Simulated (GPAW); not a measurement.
## Se: second-harmonic generation and kin

Aim: the second-order susceptibility of Se, which has no centre of inversion.

Main program and level: GPAW 26.7.0; DFT, LDA, plane-wave PAW (GPAW data sets), scalar-relativistic, independent-particle second-harmonic generation.

Report form: the programs' logs are mostly left out.

## (1) Starting point

It takes space group P3_121 (No. 152, trigonal). Conventional cell: a = 4.366 Å, b = 4.366 Å, c = 4.954 Å, α = 90.00°, β = 90.00°, γ = 120.00°. Se has 2 Se at 2.37 Å nearest.

Coordinates:

```cif
data_structure
_symmetry_space_group_name_H-M 'P 1'
_symmetry_Int_Tables_number 1
_cell_length_a 4.3662
_cell_length_b 4.3662
_cell_length_c 4.9536
_cell_angle_alpha 90.000
_cell_angle_beta 90.000
_cell_angle_gamma 120.000
_cell_volume 81.78
loop_
_atom_site_label
_atom_site_type_symbol
_atom_site_fract_x
_atom_site_fract_y
_atom_site_fract_z
_atom_site_occupancy
Se1 Se 0.77460 0.77460 0.00000 1
Se2 Se 0.00000 0.22540 0.66667 1
Se3 Se 0.22540 0.00000 0.33333 1
```

## (2) Ground state

First the ground state: is it a metal or has it a gap?

This step: DFT, LDA, plane-wave PAW (GPAW data sets), scalar-relativistic, ground state (GPAW 26.7.0).

gs.py reads:

```python
from ase import Atoms
from ase.dft.bandgap import bandgap
from gpaw import GPAW, PW, FermiDirac

atoms = Atoms(['Se', 'Se', 'Se'],
              cell=[[4.36620000, 0.00000000, 0.00000000],
                    [-2.18310000, 3.78124012, 0.00000000],
                    [0.00000000, 0.00000000, 4.95360000]],
              scaled_positions=[[0.77460000, 0.77460000, 0.00000000],
                                [0.00000000, 0.22540000, 0.66666667],
                                [0.22540000, 0.00000000, 0.33333333]],
              pbc=[True, True, True])
atoms.calc = GPAW(mode=PW(500), xc='LDA', kpts={'size': (6, 6, 5), 'gamma': True},
                  occupations=FermiDirac(0.05), maxiter=150, txt='gs.txt')
print('energy (eV)', atoms.get_potential_energy())
print('Fermi level (eV)', atoms.calc.get_fermi_level())
print('valence electrons', atoms.calc.get_number_of_electrons())
print('gap (eV)', bandgap(atoms.calc, output=None)[0])
print('direct gap (eV)', bandgap(atoms.calc, direct=True, output=None)[0])
atoms.calc.write('gs.gpw')
```

Started as:

```sh
OMP_NUM_THREADS=1 python gs.py
```

Elapsed: 31 s, on 1 thread of Arm Neoverse V2, shared host; peak memory 0.2 GiB.

Numbers from this step:

| Property | Result |
| --- | --- |
| energy | -12.31 eV |
| Fermi energy | 4.724 eV |
| gap on the k-mesh | 1.180 eV |
| direct gap on the mesh | 1.406 eV |
| electrons | 18 |

There is a gap, 1.18 eV on this mesh (points off the mesh can give less).

## (3) Momentum matrix elements

First the matrix elements, on the mesh without point-group folding.

This step: DFT, LDA, plane-wave PAW (GPAW data sets), scalar-relativistic, bands at fixed density, momentum matrix elements (GPAW 26.7.0).

nlo.py reads:

```python
from ase.dft.bandgap import bandgap
from gpaw import GPAW, FermiDirac
from gpaw.nlopt.matrixel import make_nlodata

calc = GPAW('gs.gpw').fixed_density(kpts={'size': (12, 12, 6), 'gamma': True}, nbands=28, convergence={'bands': 22},
                                    occupations=FermiDirac(0.001), symmetry={'point_group': False, 'time_reversal': True}, txt='nlo.txt')
print('gap (eV)', bandgap(calc, output=None)[0])
print('direct gap (eV)', bandgap(calc, direct=True, output=None)[0])
calc.write('nlo.gpw', mode='all')
make_nlodata('nlo.gpw', ni=0, nf=22).write('mml.npz')
```

Started as:

```sh
OMP_NUM_THREADS=1 python nlo.py
```

It took 4.8 min on 1 thread; peak memory 0.8 GiB.

Read-outs, printed or worked out from the files:

```
direct gap on the mesh : 1.124 eV
```

## (4) Second-harmonic generation

χ(2) couples two photons to one and vanishes in a crystal with a centre of inversion.

This step: DFT, LDA, plane-wave PAW (GPAW data sets), scalar-relativistic, independent-particle second-harmonic generation (GPAW 26.7.0).

shg.py reads:

```python
import numpy as np
from gpaw.mpi import world
from gpaw.nlopt.basic import NLOData
from gpaw.nlopt.shg import get_shg

nlodata = NLOData.load('mml.npz', comm=world)
w = np.linspace(0.05, 6, 121)
for pol in ['xxx', 'xyz']:
    x = get_shg(nlodata, freqs=w, eta=0.05, pol=pol, eshift=0.5, gauge='lg', out_name=f'shg_{pol}.npy')
    np.savetxt(f'shg_{pol}.txt', np.c_[w, x[1].real * 1e12, x[1].imag * 1e12], fmt='%.5g', header='eV, Re and Im chi(2) in pm/V')
```

Started as:

```sh
OMP_NUM_THREADS=1 python shg.py
```

Run time: 42 s. Hardware: 1 thread; peak memory 0.1 GiB.

This step gave:

* largest chi(2) component at low energy: 291.7 pm/V
* largest chi(2) at a resonance: 1340 pm/V

Table of |χ(2)(−2ω;ω,ω)| by pump photon energy:

```csv
pump photon energy (eV),xxx (pm/V),xyz (pm/V)
0.2,301,11.9
0.4,335,15.3
0.6,417,23.6
0.8,655,47.0
1.0,700,127
1.2,319,532
1.4,833,217
1.6,1301,424
1.8,783,143
2.0,811,72.7
2.2,799,132
2.4,760,215
2.6,782,176
2.8,670,116
3.0,515,109
3.2,456,255
3.4,497,162
3.6,277,88.9
3.8,141,108
4.0,179,119
4.2,336,199
4.4,276,53.5
4.6,117,127
4.8,114,101
5.0,106,87.2
5.2,68.0,145
5.4,31.6,68.9
5.6,94.7,20.7
5.8,42.5,12.7
6.0,39.1,37.6
```

## (5) What came out

```yaml
largest_chi_2_component_at_low_energy_second_harmonic_generation_xxx_scissors_0p5_ev: 292 pm/V
```

**Reading.** The largest component at low energy is 292 pm/V with a scissors shift of 0.5 eV; the highest resonance of the components run reaches 1340 pm/V on the program's fine grid, a height that hangs on mesh and broadening. Heights and fine structure depend on the k-mesh and the broadening typed. These are independent-particle sums without local fields or excitons; the scissors shift is typed, and χ(2) falls as the gap grows. Second-order sums converge slowly in k, and this mesh is coarse, so single components can be off by a large factor. Besides steps told in other documents, this task had 2 runs with a known fault of program or setting; those not told in a step above aren't shown.

[Machine, clock and banner lines and Python warnings are left out of the logs.]

[Logs are printed without paths, hosts, clocks, repeated set-up lines and the standing remarks that a program may print on its own settings, such as how far it seeks lower states.]

[Hosts, paths, dates, database ids (printed as entryN), source tags and the programs' standing remarks are cut or masked in the printed files.]
